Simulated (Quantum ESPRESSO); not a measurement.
## Bands by layer and vacuum level of monolayer H-MoSe2, strain -4 %

How far below the vacuum do the levels of monolayer H-MoSe2, strain -4 % lie, and where along the normal do they sit?

Calculated with Quantum ESPRESSO 7.5; DFT, PBEsol, plane waves, ultrasoft GBRV pseudopotentials, scalar-relativistic.

### 1. Set-up

The cell holds 3 atoms: 2 Se and 1 Mo. Cell: a = 3.160 Å, b = 3.160 Å, c = 18.226 Å, α = 90.0°, β = 90.0°, γ = 120.0°. It derives from MoSe2. How the cell was made: sheets cut from a layered crystal; 1 sheet; biaxial strain (%): -4. Regions: L1, 1 atom (1 Se); L2, 1 atom (1 Mo); L3, 1 atom (1 Se). Vacuum lies along c.

Coordinates:

```cif
data_structure
_symmetry_space_group_name_H-M 'P 1'
_symmetry_Int_Tables_number 1
_cell_length_a 3.1603
_cell_length_b 3.1603
_cell_length_c 18.2255
_cell_angle_alpha 90.000
_cell_angle_beta 90.000
_cell_angle_gamma 120.000
_cell_volume 157.64
loop_
_atom_site_label
_atom_site_type_symbol
_atom_site_fract_x
_atom_site_fract_y
_atom_site_fract_z
_atom_site_occupancy
Se1 Se 0.00000 0.00000 0.58849 1
Mo2 Mo 0.33333 0.66667 0.49982 1
Se3 Se 0.00000 0.00000 0.41151 1
```

### 2. Relaxation

Levels and vacuum steps follow bond lengths, so the atoms are relaxed first. A dispersion term is on.

relax.in reads:

```
&control
  calculation = 'relax'
  prefix = 'pes'
  outdir = './tmp'
  pseudo_dir = './pp'
  tprnfor = .true.
  nstep = 45
  forc_conv_thr = 0.00117
/
&system
  ibrav = 0
  nat = 3
  ntyp = 2
  ecutwfc = 40.0
  ecutrho = 200.0
  occupations = 'smearing'
  nbnd = 21
  smearing = 'fd'
  degauss = 0.00147
  vdw_corr = 'dft-d3'
  dftd3_version = 4
/
&electrons
  conv_thr = 1.8e-08
  mixing_beta = 0.3
  electron_maxstep = 120
  mixing_mode = 'local-TF'
/
&ions
/
ATOMIC_SPECIES
Se 78.9710 se_pbesol_v1.uspp.F.UPF
Mo 95.9500 mo_pbesol_v1.uspp.F.UPF
CELL_PARAMETERS angstrom
 3.160321817 0.000000000 0.000000000
 -1.580160908 2.736918977 0.000000000
 0.000000000 0.000000000 18.225535999
ATOMIC_POSITIONS crystal
Se 0.000000000 0.000000000 0.588489469
Mo 0.333333333 0.666666667 0.499822666
Se 0.000000000 0.000000000 0.411510531
K_POINTS automatic
12 12 1 0 0 0
```

On the command line:

```sh
> OMP_NUM_THREADS=1 mpirun -n 4 pw.x -nk 4 -in relax.in > relax.out
```

Log:

```text
Program PWSCF v.7.5 starts

     This program is part of the open-source Quantum ESPRESSO suite
     for quantum simulation of materials; please cite
         "P. Giannozzi et al., J. Phys.:Condens. Matter 21 395502 (2009);
         "P. Giannozzi et al., J. Phys.:Condens. Matter 29 465901 (2017);
         "P. Giannozzi et al., J. Chem. Phys. 152 154105 (2020);
          URL
     in publications or presentations arising from this work. More details at

     Parallel version (MPI & OpenMP), running on       4 processor cores
     Number of MPI processes:                 4
     Threads/MPI process:                     1

     MPI processes distributed on     1 nodes
     148730 MiB available memory on the printing compute node when the environment starts

     Current dimensions of program PWSCF are:
     Max number of different atomic species (ntypx) = 10
     Max number of k-points (npk) =  40000
     Max angular momentum in pseudopotentials (lmaxx) =  4
     Message from routine setup:
     using ibrav=0 with symmetry is DISCOURAGED, use correct ibrav instead

     K-points division:     npool     =       4
     Subspace diagonalization in iterative solution of the eigenvalue problem:
     a serial algorithm will be used

     G-vector sticks info
     --------------------
     sticks:   dense  smooth     PW     G-vecs:    dense   smooth      PW
     Sum         499     385    121                50993    36175    6281

     Using Slab Decomposition

     bravais-lattice index     =            0
     lattice parameter (alat)  =       5.9721  a.u.
     unit-cell volume          =    1063.8249 (a.u.)^3
     number of atoms/cell      =            3
     number of atomic types    =            2
     number of electrons       =        26.00
     number of Kohn-Sham states=           21
     kinetic-energy cutoff     =      40.0000  Ry
     charge density cutoff     =     200.0000  Ry
     scf convergence threshold =      1.8E-08
     mixing beta               =       0.3000
     number of iterations used =            8  local-TF  mixing
     energy convergence thresh.=      1.0E-04
     force convergence thresh. =      1.2E-03
     Exchange-correlation= SLA  PW   PSX  PSC
                           (   1   4  10   8   0   0   0)
     nstep                     =           45

     celldm(1)=   5.972143  celldm(2)=   0.000000  celldm(3)=   0.000000
     celldm(4)=   0.000000  celldm(5)=   0.000000  celldm(6)=   0.000000

     crystal axes: (cart. coord. in units of alat)
               a(1) = (   1.000000   0.000000   0.000000 )
               a(2) = (  -0.500000   0.866025   0.000000 )
               a(3) = (   0.000000   0.000000   5.766987 )

     reciprocal axes: (cart. coord. in units 2 pi/alat)
               b(1) = (  1.000000  0.577350 -0.000000 )
               b(2) = (  0.000000  1.154701  0.000000 )
               b(3) = (  0.000000 -0.000000  0.173401 )

     PseudoPot. # 1 for Se read from file:
     ./pp/se_pbesol_v1.uspp.F.UPF
     Pseudo is Ultrasoft + core correction, Zval =  6.0
     Generated by new atomic code, or converted to UPF format
     Using radial grid of  877 points,  6 beta functions with:
                l(1) =   0
                l(2) =   0
                l(3) =   1
                l(4) =   1
                l(5) =   2
                l(6) =   2
     Q(r) pseudized with  8 coefficients,  rinner =    1.300   1.300   1.300
                                                       1.300   1.300

     PseudoPot. # 2 for Mo read from file:
     ./pp/mo_pbesol_v1.uspp.F.UPF
     Pseudo is Ultrasoft + core correction, Zval = 14.0
     Generated by new atomic code, or converted to UPF format
     Using radial grid of  889 points,  6 beta functions with:
                l(1) =   0
                l(2) =   0
                l(3) =   1
                l(4) =   1
                l(5) =   2
                l(6) =   2
     Q(r) pseudized with  6 coefficients,  rinner =    1.000   1.000   1.000
                                                       1.000   1.000

     atomic species   valence    mass     pseudopotential
     Se                6.00    78.97100     Se( 1.00)
     Mo               14.00    95.95000     Mo( 1.00)

      6 Sym. Ops. (no inversion) found

   Cartesian axes

     site n.     atom                  positions (alat units)
         1        Se     tau(   1) = (   0.0000000   0.0000000   3.3938113  )
         2        Mo     tau(   2) = (  -0.0000000   0.5773503   2.8824710  )
         3        Se     tau(   3) = (   0.0000000   0.0000000   2.3731760  )

     --------------------------------------------
     DFT-D3 Dispersion Correction (3-body terms):
     --------------------------------------------
       Reference C6 values for interpolation:

         atom   Coordination number   C6
         Se         0.000           427.35
         Se         0.990           427.57
         Se         1.981           421.05
         Mo         0.000          1691.79
         Mo         1.942          1004.01
         Mo        11.056           674.22

       Values used:

         atom   Coordination number  R0_AB[au]  C6      C8
         Se         4.734            3.332    421.05  29958.36
         Mo        10.220            3.547    674.22  77634.20
         Se         4.735            3.332    421.05  29958.36

         Molecular C6 ( Ry / a.u.^6 ) =      4486.39

     number of k points=    19  Fermi-Dirac smearing, width (Ry)=  0.0015
                       cart. coord. in units 2pi/alat
        k(    1) = (   0.0000000   0.0000000   0.0000000), wk =   0.0138889
        k(    2) = (   0.0000000   0.0962250   0.0000000), wk =   0.0833333
        k(    3) = (   0.0000000   0.1924501   0.0000000), wk =   0.0833333
        k(    4) = (   0.0000000   0.2886751   0.0000000), wk =   0.0833333
        k(    5) = (   0.0000000   0.3849002   0.0000000), wk =   0.0833333
        k(    6) = (   0.0000000   0.4811252   0.0000000), wk =   0.0833333
        k(    7) = (   0.0000000  -0.5773503   0.0000000), wk =   0.0416667
        k(    8) = (   0.0833333   0.1443376   0.0000000), wk =   0.0833333
        k(    9) = (   0.0833333   0.2405626   0.0000000), wk =   0.1666667
        k(   10) = (   0.0833333   0.3367877   0.0000000), wk =   0.1666667
        k(   11) = (   0.0833333   0.4330127   0.0000000), wk =   0.1666667
        k(   12) = (   0.0833333   0.5292377   0.0000000), wk =   0.1666667
        k(   13) = (   0.1666667   0.2886751   0.0000000), wk =   0.0833333
        k(   14) = (   0.1666667   0.3849002   0.0000000), wk =   0.1666667
[...]
DFT-D3 Dispersion         =      -0.06551664 Ry

     convergence has been achieved in  10 iterations

[...]
Forces acting on atoms (cartesian axes, Ry/au):

     atom    1 type  1   force =     0.00000000    0.00000000    0.00051599
     atom    2 type  2   force =     0.00000000    0.00000000    0.00003749
     atom    3 type  1   force =     0.00000000   -0.00000000   -0.00055349

     Total force =     0.000758     Total SCF correction =     0.000010
     Energy error            =      1.8E-04 Ry
     Gradient error          =      5.5E-04 Ry/Bohr

     number of scf cycles    =   4
     number of bfgs steps    =   3

     energy             old  =    -226.1612718766 Ry
     energy             new  =    -226.1614502174 Ry

     CASE: energy            _new < energy            _old

     new trust radius        =       0.0014772512 bohr
     new conv_thr            =       0.0000000002 Ry

ATOMIC_POSITIONS (crystal)
Se               0.0000000000        0.0000000000        0.5931587298
Mo               0.3333333330        0.6666666670        0.4999409923
Se              -0.0000000000       -0.0000000000        0.4067229440

     XML data file
     NEW-OLD atomic charge density approx. for the potential

     negative rho (up, down):  2.373E-03 0.000E+00

     total cpu time spent up to now is       40.2 secs

     per-process dynamical memory:    52.0 Mb

     Self-consistent Calculation

     iteration #  1     ecut=    40.00 Ry     beta= 0.30
     Davidson diagonalization with overlap
     ethr =  1.00E-06,  avg # of iterations =  2.0

     Threshold (ethr) on eigenvalues was too large:
     Diagonalizing with lowered threshold

     Davidson diagonalization with overlap
     ethr =  9.59E-10,  avg # of iterations =  5.2

     negative rho (up, down):  2.373E-03 0.000E+00

     total cpu time spent up to now is       41.7 secs

     total energy              =    -226.16145103 Ry
     estimated scf accuracy    <       0.00000033 Ry

     iteration #  2     ecut=    40.00 Ry     beta= 0.30
     Davidson diagonalization with overlap
     ethr =  1.28E-09,  avg # of iterations =  1.0

     negative rho (up, down):  2.372E-03 0.000E+00

     total cpu time spent up to now is       42.4 secs

     total energy              =    -226.16145101 Ry
     estimated scf accuracy    <       0.00000011 Ry

     iteration #  3     ecut=    40.00 Ry     beta= 0.30
     Davidson diagonalization with overlap
     ethr =  4.42E-10,  avg # of iterations =  1.5

     negative rho (up, down):  2.371E-03 0.000E+00

     total cpu time spent up to now is       43.2 secs

     total energy              =    -226.16145102 Ry
     estimated scf accuracy    <          8.4E-09 Ry

     iteration #  4     ecut=    40.00 Ry     beta= 0.30
     Davidson diagonalization with overlap
     ethr =  3.25E-11,  avg # of iterations =  3.2

     negative rho (up, down):  2.371E-03 0.000E+00

     total cpu time spent up to now is       44.1 secs

     total energy              =    -226.16145102 Ry
     estimated scf accuracy    <          6.1E-10 Ry

     iteration #  5     ecut=    40.00 Ry     beta= 0.30
     Davidson diagonalization with overlap
     ethr =  2.34E-12,  avg # of iterations =  4.6

     negative rho (up, down):  2.371E-03 0.000E+00

     total cpu time spent up to now is       45.0 secs

     total energy              =    -226.16145102 Ry
     estimated scf accuracy    <          2.3E-10 Ry

     iteration #  6     ecut=    40.00 Ry     beta= 0.30
     Davidson diagonalization with overlap
     ethr =  8.96E-13,  avg # of iterations =  1.8

     negative rho (up, down):  2.373E-03 0.000E+00

     total cpu time spent up to now is       45.6 secs

     End of self-consistent calculation

[...]
k = 0.0000-0.5774 0.0000 (  4536 PWs)   bands (ev):

[...]
k = 0.0833 0.5292 0.0000 (  4559 PWs)   bands (ev):

[...]
4.6587   6.6249   8.5237   8.5377   9.1723

          k = 0.1667 0.2887 0.0000 (  4534 PWs)   bands (ev):

[...]
4.8216   6.5983   7.0364   7.6241   9.0356

          k = 0.1667 0.3849 0.0000 (  4541 PWs)   bands (ev):

[...]
4.9113   7.4697   7.8561   8.3645   8.5005

          k = 0.1667 0.4811 0.0000 (  4566 PWs)   bands (ev):

[...]
4.9836   7.2299   8.5921   8.6472   9.3410

          k = 0.1667 0.5774 0.0000 (  4576 PWs)   bands (ev):

   -59.9153 -34.2575 -34.1479 -34.0456 -11.6686 -11.6462  -5.1422  -4.7080
    -3.2533  -2.5261  -1.6907  -1.5508   0.4561   2.8926   3.6774   3.6861
     5.0159   6.6729   9.0867   9.3487   9.7443

          k = 0.2500 0.4330 0.0000 (  4566 PWs)   bands (ev):

   -59.9178 -34.2164 -34.1530 -34.0593 -11.8533 -11.7731  -4.6545  -4.3493
    -2.9304  -2.8320  -2.3601  -1.2003   0.2687   2.5918   3.2802   3.6168
     5.1661   7.7534   8.4528   8.6621   9.0613

          k = 0.2500 0.5292 0.0000 (  4585 PWs)   bands (ev):

   -59.9139 -34.2210 -34.1450 -34.0995 -11.6031 -11.5588  -4.7355  -4.6902
    -3.2192  -2.7014  -2.5914  -1.5891   0.5177   2.7337   3.1775   3.8749
     5.4272   7.1508   8.4422   9.2985   9.8873

          k = 0.3333 0.5774 0.0000 (  4590 PWs)   bands (ev):

   -59.9125 -34.1896 -34.1477 -34.1420 -11.5362 -11.4526  -4.8522  -4.3031
    -3.6957  -2.7740  -2.6607  -1.7534   0.6672   2.6260   3.0032   4.0661
     5.6476   7.4725   7.6148   9.6572  10.8151

     the Fermi energy is     1.5622 ev

!    total energy              =    -226.16145102 Ry
     estimated scf accuracy    <          1.0E-10 Ry
     smearing contrib. (-TS)   =      -0.00000000 Ry
     internal energy E=F+TS    =    -226.16145102 Ry

     The total energy is F=E-TS. E is the sum of the following terms:
     one-electron contribution =    -943.18030006 Ry
     hartree contribution      =     473.76760698 Ry
     xc contribution           =     -78.25741817 Ry
     ewald contribution        =     321.57416820 Ry
     DFT-D3 Dispersion         =      -0.06550797 Ry

     convergence has been achieved in   6 iterations

     negative rho (up, down):  2.373E-03 0.000E+00

     Forces acting on atoms (cartesian axes, Ry/au):

     atom    1 type  1   force =     0.00000000    0.00000000    0.00001042
     atom    2 type  2   force =     0.00000000   -0.00000000    0.00000082
     atom    3 type  1   force =     0.00000000    0.00000000   -0.00001124

     Total force =     0.000015     Total SCF correction =     0.000022
     SCF correction compared to forces is large: reduce conv_thr to get better values
     Energy error            =      8.0E-07 Ry
     Gradient error          =      1.1E-05 Ry/Bohr

     bfgs converged in   5 scf cycles and   4 bfgs steps
     (criteria: energy <  1.0E-04 Ry, force <  1.2E-03 Ry/Bohr)

     End of BFGS Geometry Optimization

     Final energy             =    -226.1614510177 Ry

     File ./tmp/pes.bfgs deleted, as requested
Begin final coordinates

ATOMIC_POSITIONS (crystal)
Se               0.0000000000        0.0000000000        0.5931587298
Mo               0.3333333330        0.6666666670        0.4999409923
Se              -0.0000000000       -0.0000000000        0.4067229440
End final coordinates

     XML data file, charge density, pseudopotentials, collected wavefunctions

     Called by init_run:

     Called by electrons:

     Called by c_bands:

     Called by *egterg:

     Called by h_psi:
                                        0.00s GPU  (    1075 calls)

     General routines

     Parallel routines

=------------------------------------------------------------------------------=
   JOB DONE.
=------------------------------------------------------------------------------=
Note: The following floating-point exceptions are signalling: IEEE_UNDERFLOW_FLAG
Note: The following floating-point exceptions are signalling: IEEE_UNDERFLOW_FLAG
Note: The following floating-point exceptions are signalling: IEEE_UNDERFLOW_FLAG
Note: The following floating-point exceptions are signalling: IEEE_UNDERFLOW_FLAG
```

It took 46 s on 4 MPI ranks of Intel Xeon Platinum 8375C at 2.90GHz (Ice Lake), shared host; 3.1 min of CPU time.

Relaxation path:

```tsv
step	energy less that of the first step (eV)	largest force (eV/Å)
1	0.0000	1.7570
2	-0.0928	0.9696
3	-0.1385	0.2149
4	-0.1410	0.0142
5	-0.1410	0.0003
```

The atoms that moved most (Å):

```tsv
atom	dx	dy	dz	length
Se3	0.000	0.000	-0.087	0.087
Se1	0.000	0.000	0.085	0.085
```

The relaxed structure:

```xyz
3
Lattice="3.1603 0.0000 0.0000 -1.5802 2.7369 0.0000 0.0000 0.0000 18.2255" Properties=species:S:1:pos:R:3
Se    0.0000    0.0000   10.8106
Mo    0.0000    1.8246    9.1117
Se    0.0000    0.0000    7.4127
```

This step gave:

| Quantity | Value |
| --- | --- |
| free energy | -3077.0833 eV |
| Fermi energy | 1.562 eV |
| gap on the k-mesh | 1.452 eV |

The relaxation ends 47 meV an atom lower, with a largest force of 2.9e-4 eV/Å.

(Continued in part 2 of 4.)

[Logs are printed without paths, hosts, clocks, repeated set-up lines and the standing remarks that a program may print on its own settings, such as how far it seeks lower states.]

[Hosts, paths, dates, database ids (printed as entryN), source tags and the programs' standing remarks are cut or masked in the printed files.]

[Maps of the electrostatic potential energy from the unnamed code leave out the sawtooth potential of an applied field or a dipole correction, so their vacuum need not be flat; work functions include it.]
